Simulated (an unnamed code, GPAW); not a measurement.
# Optical response of a layer of HfTeSe (model structure), part 2 of 2

A sheet has no bulk dielectric constant, so the results for HfTeSe (model structure) are given per area. The structure is a model built here, which may or may not match a known phase. The cell is first relaxed with the unnamed code.

GPAW 26.7.0; DFT, LDA, plane-wave PAW (GPAW data sets), scalar-relativistic, RPA, optical limit.

So far: The starting structure; Relaxation.

**3. Ground state**

The self-consistent density comes first; it also tells whether there is a gap, which decides the occupations and the need for a Drude term.

This step: DFT, LDA, plane-wave PAW (GPAW data sets), scalar-relativistic, ground state (GPAW 26.7.0).

The cell differs from the one that the last finished run ended in (c 30.282 → 19.140 Å).

Input file gs.py:

```python
from ase import Atoms
from ase.dft.bandgap import bandgap
from gpaw import GPAW, PW, FermiDirac

atoms = Atoms(['Hf', 'Te', 'Se'],
              cell=[[3.754772144926, 0.000000005492, 0.000000000000],
                    [-1.877386077219, 3.251728060182, 0.000000000000],
                    [0.000000000000, 0.000000000000, 19.139814690000]],
              scaled_positions=[[0.333333333333, 0.666666666667, 0.489895662100],
                                [0.000000000000, 0.000000000000, 0.586787797300],
                                [0.666666666667, 0.333333333333, 0.413212202700]],
              pbc=[True, True, False])
atoms.calc = GPAW(mode=PW(500), xc='LDA', kpts={'size': (7, 7, 1), 'gamma': True},
                  occupations=FermiDirac(0.05), maxiter=150, txt='gs.txt')
print('energy (eV)', atoms.get_potential_energy())
print('Fermi level (eV)', atoms.calc.get_fermi_level())
print('valence electrons', atoms.calc.get_number_of_electrons())
print('gap (eV)', bandgap(atoms.calc, output=None)[0])
print('direct gap (eV)', bandgap(atoms.calc, direct=True, output=None)[0])
atoms.calc.write('gs.gpw')
```

The run is started by

```sh
OMP_NUM_THREADS=1 python gs.py
```

Numbers of over 12 decimals in the logs are rounded to 6 here.

The program printed:

```text
__  _  _
 | _ |_)|_||  |
 |__||  | ||/\| - 26.7.0

Versions:
  Python: 3.12.14
  ASE:    3.29.0
  Numpy:  2.5.5
  Scipy:  1.18.1
  Libxc:  7.0.0

Input parameters:
  mode=PW(ecut=500.0),
  kpts=MonkhorstPack(size=(7, 7, 1), gamma=True),
  maxiter=150,
  occupations=Occupations(name='fermi-dirac', width=0.05, fixmagmom=False),
  xc=XC(name='LDA')

Diagonalizing LCAO Hamiltonian
Converting LCAO to pw mode

       Te
        Hf

            Se

Atoms  # Å, Bohr magnetons
|   | symbol |         x |        y |         z |    initial magnetic moments |
| 0 |     Hf | -0.000000 | 2.167819 |  9.376512 | ( 0.0000,  0.0000,  0.0000) |
| 1 |     Te |  0.000000 | 0.000000 | 11.231010 | ( 0.0000,  0.0000,  0.0000) |
| 2 |     Se |  1.877386 | 1.083909 |  7.908805 | ( 0.0000,  0.0000,  0.0000) |

Unit cell  # Å
| periodic |         x |        y |         z |   lengths |     angles |
|      yes |  3.754772 | 0.000000 |  0.000000 |  3.754772 |  90.000000 |
|      yes | -1.877386 | 3.251728 |  0.000000 |  3.754772 |  90.000000 |
|       no |  0.000000 | 0.000000 | 19.139815 | 19.139815 | 120.000000 |

Number of symmetries: 6
Symmetry operations  # r_c * U_cc + t_c -> r_c
|   | kind |            matrix            |
| 0 |  σ   |  1, 1, 0,  0,-1, 0,  0, 0, 1 |
| 1 |  E   |  1, 0, 0,  0, 1, 0,  0, 0, 1 |
| 2 |  C3  |  0, 1, 0, -1,-1, 0,  0, 0, 1 |
| 3 |  σ   |  0,-1, 0, -1, 0, 0,  0, 0, 1 |
| 4 |  σ   | -1, 0, 0,  1, 1, 0,  0, 0, 1 |
| 5 |  C3  | -1,-1, 0,  1, 0, 0,  0, 0, 1 |

BZ-sampling:
  Number of BZ points: 49
  Number of IBZ points: 8

  Monkhorst-Pack size: [7, 7, 1]
  Monkhorst-Pack shift: [0, 0, 0]

K-points  # in reciprocal-cell coordinates
|   |                                coordinates |     weight |
| 0 | (  0.00000000,   0.00000000,   0.00000000) | 0.02040816 |
| 1 | (  0.14285714,   0.00000000,   0.00000000) | 0.12244898 |
| 2 | (  0.28571429,  -0.14285714,   0.00000000) | 0.12244898 |
| 3 | (  0.28571429,   0.00000000,   0.00000000) | 0.12244898 |
| 4 | (  0.42857143,  -0.14285714,   0.00000000) | 0.24489796 |
| 5 | (  0.42857143,   0.00000000,   0.00000000) | 0.12244898 |
| 6 | (  0.42857143,   0.28571429,   0.00000000) | 0.12244898 |
| 7 | (  0.42857143,   0.42857143,   0.00000000) | 0.12244898 |

Plane wave coefficients: 5954
Cutoff: 500.0 eV

Spin-components: 1 (collinear spins)
Bands:           19
Projectors:      16
Spin-degeneracy: 2
Datatype:        complex128

Parallelization:
  kpt:    1
  domain: 1
  band:   1

Density:
  Valence electrons: 24.0
  Components: 1
  Grid points: [ 20  20 100]
  Charge: 0.0  # |e|

Potential:
  Grid points: [ 20  20 100]

species:
  Hf:
    name:    Hafnium
    id:
    Z:       72.0
    valence: 12
    core:    60
    charge:  0.0  # [|e|]
    compensation charges:
      type: gauss
      rc: 0.41  # [Å]
      lmax: 2
    cutoffs:
      filter: 2.36  # [Å]
      core: 4.02  # [Å]
    projectors
    | kind |    occ | energy [eV] | rcut [Å] |
    |   5s |  2.000 |     -66.988 |    1.397 |
    |   6s |  2.000 |      -5.250 |    1.397 |
    |   5p |  6.000 |     -35.740 |    1.307 |
    |   6p |  0.000 |      -1.470 |    1.307 |
    |   5d |  2.000 |      -2.880 |    1.334 |
    |    d |        |      24.331 |    1.334 |

    Using partial waves for Hf as LCAO basis

  Te:
    name:    Tellurium
    id:
    Z:       52.0
    valence: 6
    core:    46
    charge:  0.0  # [|e|]
    compensation charges:
      type: gauss
      rc: 0.36  # [Å]
      lmax: 2
    cutoffs:
      filter: 2.09  # [Å]
      core: 3.17  # [Å]
    projectors
    | kind |    occ | energy [eV] | rcut [Å] |
    |   5s |  2.000 |     -15.337 |    1.180 |
    |   5p |  4.000 |      -6.113 |    1.196 |
    |    s |        |      11.875 |    1.180 |
    |    p |        |      21.098 |    1.196 |
    |    d |        |       0.000 |    1.238 |

    Using partial waves for Te as LCAO basis

  Se:
    name:    Selenium
    id:
    Z:       34.0
    valence: 6
    core:    28
    charge:  0.0  # [|e|]
    compensation charges:
      type: gauss
      rc: 0.27  # [Å]
      lmax: 2
    cutoffs:
      filter: 1.77  # [Å]
      core: 2.67  # [Å]
    projectors
    | kind |    occ | energy [eV] | rcut [Å] |
    |   4s |  2.000 |     -17.472 |    0.847 |
    |   4p |  4.000 |      -6.656 |    1.005 |
    |    s |        |       9.739 |    0.847 |
    |    p |        |      20.555 |    1.005 |
    |    d |        |       0.000 |    0.847 |

    Using partial waves for Se as LCAO basis

Reference energy: -660295.998272  # eV

eigensolver:
  PPCG
  Converge bands: occupied
  niter=2

density mixing:
  MSR1-Mixer
  Pratt-step length: 0.05
  Maximum mixing coefficient: 0.75
  Old densities: 10
  SVD Regularization: 0.005
  Good broyden scale: 1.0
  Trust region scale: 1.0
  Backstep threshold: 4.0
  History deletion threshold: 6.0
  Fourier metric: weight=20.0, sigma=0.015

occupation numbers:
  Fermi-Dirac:
    width: 0.0500  # eV

poisson solver:
  ecut: 4000.0  # eV

xc functional:
  name: None

convergence criteria:
- Maximum [total energy] change in last 3 cyles: 0.0005 eV / valence electron
- Maximum integral of absolute [dens]ity change: 0.0001 electrons / valence electron
- Maximum integral of absolute [eigenst]ate change: 4e-08 eV^2 / valence electron
maximum number of iterations: 150

SCF iterations
|iter     |      energy | eigst |  dens |
|iter:   1||  -19.733287 | -0.15 |       |
|iter:   2||  -19.669159 | -1.88 | -1.14 |
|iter:   3||  -19.440808 | -1.38 | -1.18 |
|iter:   4||  -19.470735 | -1.94 | -1.57 |
|iter:   5||  -19.412551 | -2.28 | -1.64 |
|iter:   6||  -19.395473 | -2.87 | -1.96 |
|iter:   7||  -19.394362 | -3.75 | -2.29 |
|iter:   8||  -19.394354c| -4.65 | -3.17 |
|iter:   9||  -19.394356c| -5.22 | -3.74 |
|iter:  10||  -19.394356c| -5.68 | -4.27c|
|iter:  11||  -19.394356c| -6.15 | -4.84c|
|iter:  12||  -19.394357c| -6.58 | -5.43c|
|iter:  13||  -19.394357c| -7.01 | -5.87c|
|iter:  14||  -19.394357c| -7.36 | -6.32c|
|iter:  15||  -19.394357c| -7.57c| -6.70c|

Converged in 15 steps
Energy contributions relative to reference atoms: (reference = -660295.998272)

Energy contributions:
  Kinetic:          30.019211
  Coulomb:         -30.216613
  Zero:             -0.335499
  External:          0.000000
  Xc:              -18.857390
  Entropy:          -0.008132
  Spinorbit:         0.000000
  ----------------------------
  Free energy:     -19.398423
  Extrapolated:    -19.394357

dipole moment: (-9.272236, -13.240030, -0.001527)  # |e|*Ang

Fermi level: -1.069
Eigenvalues  # (at kpt = [0.000, 0.000, 0.000])
| band index |      eig [eV] | occ [0-2] |
|          0 |       -63.613 |     2.000 |
|        ... |               |           |
|          2 |       -32.429 |     2.000 |
|          3 |       -32.429 |     2.000 |
|          4 |       -14.777 |     2.000 |
|          5 |       -12.694 |     2.000 |
|          6 |        -6.037 |     2.000 |
|          7 |        -3.884 |     2.000 |
|          8 |        -3.884 |     2.000 |
|          9 |        -2.886 |     2.000 |
|         10 |        -0.620 |     0.000 |
|         11 |        -0.620 |     0.000 |
|         12 |        -0.090 |     0.000 |
|         13 |        -0.090 |     0.000 |
|         14 |         0.227 |     0.000 |
|         15 |         2.574 |     0.000 |
|         16 |         3.569 |     0.000 |
|         17 |         3.569 |     0.000 |
|         18 |         3.639 |     0.000 |

No gap
No difference between direct/indirect transitions
vacuum-level: 3.970  # V

--- standard output ---
energy (eV) -19.394357
Fermi level (eV) -1.068534
valence electrons 24.0
gap (eV) 0.0
direct gap (eV) 0.0
```

This step gave:

* energy: -19.39 eV
* Fermi energy: -1.069 eV
* electrons: 24

There are states at the Fermi level within the smearing, so the occupations stay smeared and the carriers get a Drude term.

**4. Bands for the response**

The response needs many more empty bands than the density does.

This step: DFT, LDA, plane-wave PAW (GPAW data sets), scalar-relativistic, bands at fixed density (GPAW 26.7.0).

Input file nscf.py:

```python
from ase.dft.bandgap import bandgap
from gpaw import GPAW, FermiDirac

calc = GPAW('gs.gpw').fixed_density(kpts={'size': (24, 24, 1), 'gamma': True}, nbands=57, convergence={'bands': 51},
                                    occupations=FermiDirac(0.05), txt='nscf.txt')
print('gap (eV)', bandgap(calc, output=None)[0])
print('direct gap (eV)', bandgap(calc, direct=True, output=None)[0])
print('top band over the Fermi level (eV)', min(calc.get_eigenvalues(kpt=k)[50] for k in range(len(calc.get_ibz_k_points()))) - calc.get_fermi_level())
calc.write('full.gpw', mode='all')
```

The run is started by

```sh
OMP_NUM_THREADS=1 python nscf.py
```

The program printed:

```text
Diagonalizing LCAO Hamiltonian
Converting LCAO to pw mode
convergence criteria:
- Maximum integral of absolute [eigenst]ate change: 4e-08 eV^2 / valence electron
maximum number of iterations: 150

SCF iterations
|iter     |      energy | eigst |  dens |
|iter:   1||             | +3.56 |       |
|iter:   2||             | +2.16 |       |
|iter:   3||             | +1.22 |       |
|iter:   4||             | +0.08 |       |
|iter:   5||             | -0.82 |       |
|iter:   6||             | -1.73 |       |
|iter:   7||             | -2.44 |       |
|iter:   8||             | -3.24 |       |
|iter:   9||             | -3.89 |       |
|iter:  10||             | -4.61 |       |
|iter:  11||             | -5.20 |       |
|iter:  12||             | -5.81 |       |
|iter:  13||             | -6.33 |       |
|iter:  14||             | -6.82 |       |
|iter:  15||             | -7.23 |       |
|iter:  16||             | -7.65c|       |
SCF steps: 16
  __  _  _
 | _ |_)|_||  |
 |__||  | ||/\| - 26.7.0

Versions:
  Python: 3.12.14
  ASE:    3.29.0
  Numpy:  2.5.5
  Scipy:  1.18.1
  Libxc:  7.0.0

Input parameters:
  mode=PW(ecut=500.0),
  convergence={'bands': 51},
  gpts=array([ 20,  20, 100]),
  kpts=MonkhorstPack(size=(24, 24, 1), gamma=True),
  maxiter=150,
  nbands=57,
  occupations=Occupations(name='fermi-dirac', width=0.05, fixmagmom=False),
  parallel={},
  xc=XC(name='LDA')

--- standard output ---
gap (eV) 0.0
direct gap (eV) 0.0
top band over the Fermi level (eV) 17.160881
```

**5. Dielectric function, RPA**

Local fields let the induced charge screen the field inside the cell, which as a rule lowers ε, most along directions where the density is uneven.

This step: DFT, LDA, plane-wave PAW (GPAW data sets), scalar-relativistic, RPA, optical limit (GPAW 26.7.0).

Input file df.py:

```python
from gpaw.response.df import DielectricFunction

df = DielectricFunction('full.gpw', frequencies={'type': 'nonlinear', 'domega0': 0.03, 'omega2': 8},
                        ecut=30,
                        eta=0.05,
                        nbands=51,
                        truncation='2D',
                        rate=0.05,
                        txt='df.txt')
for direction in ['x', 'z']:
    df.get_polarizability(xc='RPA', direction=direction, filename=f'df_{direction}.csv')
```

The run is started by

```sh
OMP_NUM_THREADS=1 python df.py
```

The program printed:

```text
Using integrator: PointIntegrator
NonLinearFrequencyDescriptor(from 0.000 to 81.948 eV, 522 points)
Nonperiodic BCs:  [False False  True]
Using integrator: PointIntegrator
NonLinearFrequencyDescriptor(from 0.000 to 81.948 eV, 522 points)
Nonperiodic BCs:  [False False  True]
Using integrator: PointIntegrator

Calculating chi0 body with:
    Ground state adapter containing:
    Number of spins: 1
    Number of kpoints: 576
    Number of irreducible kpoints: 61
    Number of completely occupied states: 10
    Number of partially occupied states: 13

    Linear response parametrization:
    q_c: [0.0, 0.0, 0.0]
    Number of frequency points: 522
    Planewave cutoff: 30.0
    Number of bands: 51
    Number of planewaves: 95
    Broadening (eta): 0.05

Integrating chi0 body.

Symmetries of q_c:
    Direct symmetries (Uq -> q): 6
    Indirect symmetries (TUq -> q): 6
In total 12 allowed symmetries.

61 groups of equivalent kpoints. 89.409722% reduction.

Integral kind: spectral function

Calculating chi0 optical extensions with:
    Ground state adapter containing:
    Number of spins: 1
    Number of kpoints: 576
    Number of irreducible kpoints: 61
    Number of completely occupied states: 10
    Number of partially occupied states: 13

    Linear response parametrization:
    Number of frequency points: 522
    Planewave cutoff: 30.0
    Number of bands: 51
    Number of planewaves: 95
    Broadening (eta): 0.05
Integrating chi0 head and wings.

Symmetries of q_c:
    Direct symmetries (Uq -> q): 6
    Indirect symmetries (TUq -> q): 6
In total 12 allowed symmetries.

61 groups of equivalent kpoints. 89.409722% reduction.

Integral kind: spectral function wings

Calculating drude chi0 with:
    Number of frequency points:522
    Plasma frequency decay rate: 0.05 eV

    Ground state adapter containing:
    Number of spins: 1
    Number of kpoints: 576
    Number of irreducible kpoints: 61
    Number of completely occupied states: 10
    Number of partially occupied states: 13

Symmetries of q_c:
    Direct symmetries (Uq -> q): 6
    Indirect symmetries (TUq -> q): 6
In total 12 allowed symmetries.

61 groups of equivalent kpoints. 89.409722% reduction.

Integral kind: intraband
Plasma frequency:
[[1.22-0.j 0.  +0.j 0.  +0.j]
 [0.  +0.j 1.22-0.j 0.  +0.j]
 [0.  +0.j 0.  +0.j 0.  -0.j]]
```

Some rows of df_x.csv (energy; Re and Im without local fields; Re and Im with them):

```text
0.000000, 923.734179, -0.000000, 922.884710, -0.000000
0.460735, -4.260285, 7.850051, -4.731804, 7.645757
0.943989, 19.567544, 7.342611, 18.032387, 6.649806
1.451455, -13.317950, 17.153931, -12.644780, 19.014978
1.984998, -2.046528, 3.696783, -2.425509, 3.861676
2.546682, 0.761931, 2.146243, 0.474212, 1.998796
3.138794, 1.950288, 2.696802, 1.779688, 2.456766
3.763875, 2.177874, 3.509545, 1.970614, 3.205859
4.424758, 2.713607, 2.910248, 2.227249, 2.610736
5.124608, 0.771887, 4.676084, 0.788230, 4.133110
5.866977, 0.794330, 6.404459, 1.865211, 5.362679
6.655862, -1.421684, 3.775230, -1.300882, 3.834943
7.495775, -0.952881, 3.009918, -1.022713, 2.761555
8.391833, -1.299556, 1.902860, -1.409678, 1.748420
9.349861, -1.330864, 1.553715, -1.377271, 1.279501
10.376517, -1.217217, 1.069766, -1.149951, 0.848615
11.479449, -1.039622, 0.948610, -0.852639, 0.768277
12.667487, -0.992607, 0.752712, -0.769993, 0.644076
13.950874, -1.010083, 0.405895, -0.885943, 0.580960
15.341572, -0.764143, 0.325607, -0.627459, 0.379109
16.853625, -0.665201, 0.206988, -0.575418, 0.316210
```

The absorbance of the free sheet, E ∥ x has structure finer than the step of the table below, so its rows give means over 0.5 eV, whole bins alone (the curve runs from 0.305 to 17.1 eV). Peaks (eV: height): 1.38: 17.4, 1.95: 5.22, 4.89: 14.7, 5.97: 18.8, 7.61: 12.7.

Sum at mesh points, not converged in k. Table of absorbance of the free sheet, E ∥ x by photon energy; means over each step:

| photon energy (eV) | absorbance of the free sheet, E ∥ x (%) |
| --- | --- |
| 1.0 | 7.06 |
| 1.5 | 9.61 |
| 2.0 | 3.96 |
| 2.5 | 3.10 |
| 3.0 | 4.29 |
| 3.5 | 5.69 |
| 4.0 | 6.71 |
| 4.5 | 7.23 |
| 5.0 | 12.6 |
| 5.5 | 10.7 |
| 6.0 | 15.7 |
| 6.5 | 14.3 |
| 7.0 | 11.7 |
| 7.5 | 11.6 |
| 8.0 | 10.4 |
| 8.5 | 8.83 |
| 9.0 | 8.52 |
| 9.5 | 7.26 |
| 10.0 | 6.80 |
| 10.5 | 5.47 |
| 11.0 | 5.55 |
| 11.5 | 5.48 |
| 12.0 | 6.06 |
| 12.5 | 5.19 |
| 13.0 | 5.43 |
| 13.5 | 5.95 |
| 14.0 | 4.77 |
| 14.5 | 3.99 |
| 15.0 | 3.72 |
| 15.5 | 3.72 |
| 16.0 | 3.97 |
| 16.5 | 3.52 |

The Im polarisability per area has structure finer than the step of the table below, so its rows give means over 0.5 eV, whole bins alone (the curve runs from 0.305 to 17.1 eV). Peaks (eV: height): E ∥ x 1.38: 24.2, 5.97: 6.18; E ∥ z 14.77: 0.394.

Sum at mesh points, not converged in k. Table of Im polarisability per area by photon energy; means over each step:

| photon energy (eV) | E ∥ x (Å) | E ∥ z (Å) |
| --- | --- | --- |
| 1.0 | 11.4 | 3.0e-4 |
| 1.5 | 12.4 | 0.00107 |
| 2.0 | 3.30 | 0.00193 |
| 2.5 | 2.01 | 0.00285 |
| 3.0 | 2.34 | 0.00643 |
| 3.5 | 2.71 | 0.0168 |
| 4.0 | 2.84 | 0.0121 |
| 4.5 | 2.73 | 0.0105 |
| 5.0 | 4.56 | 0.0168 |
| 5.5 | 3.44 | 0.0278 |
| 6.0 | 4.94 | 0.0526 |
| 6.5 | 4.05 | 0.0556 |
| 7.0 | 3.03 | 0.0397 |
| 7.5 | 2.77 | 0.0490 |
| 8.0 | 2.30 | 0.0631 |
| 8.5 | 1.80 | 0.0723 |
| 9.0 | 1.63 | 0.0613 |
| 9.5 | 1.30 | 0.0749 |
| 10.0 | 1.15 | 0.135 |
| 10.5 | 0.868 | 0.153 |
| 11.0 | 0.841 | 0.193 |
| 11.5 | 0.793 | 0.220 |
| 12.0 | 0.846 | 0.206 |
| 12.5 | 0.689 | 0.215 |
| 13.0 | 0.694 | 0.253 |
| 13.5 | 0.737 | 0.285 |
| 14.0 | 0.564 | 0.260 |
| 14.5 | 0.451 | 0.361 |
| 15.0 | 0.405 | 0.310 |
| 15.5 | 0.392 | 0.422 |
| 16.0 | 0.407 | 0.520 |
| 16.5 | 0.348 | 0.576 |

**6. Results**

In words: At this level (LDA, RPA) the HfTeSe sheet is metallic or nearly so and absorbs 2.4 % of green light at normal incidence. The carriers' damping of 0.05 eV is typed, not computed; it shapes the response at the lowest energies. The run has no spin polarisation; magnetic order or correlation, untested here, could change the spectrum. Spin-orbit coupling is left out although heavy atoms are present. The curves end at 17 eV, about where the summed bands run out. GPAW gives the polarisability directly, with the Coulomb interaction cut off across the sheet. In this version of GPAW the matrix elements of the optical limit are incomplete, which can lower ε − 1 by up to a tenth where first-row anions or d states rule, and shift it by more in d metals. GPAW's carrier term has the form −ωp²/(ω + i·rate)², which damps like twice the rate and fails at low energy, so the curves leave the lowest energies out. The sum runs over mesh points 0.08 Å⁻¹ apart with no interpolation, so peaks are partly noise of the mesh, and the Drude plasma energy, a sum over the Fermi surface, isn't converged.

[Machine, clock and banner lines and Python warnings are left out of the logs.]

[Logs are printed without paths, hosts, clocks, repeated set-up lines and the standing remarks that a program may print on its own settings, such as how far it seeks lower states.]

[Hosts, paths, dates, database ids (printed as entryN), source tags and the programs' standing remarks are cut or masked in the printed files.]
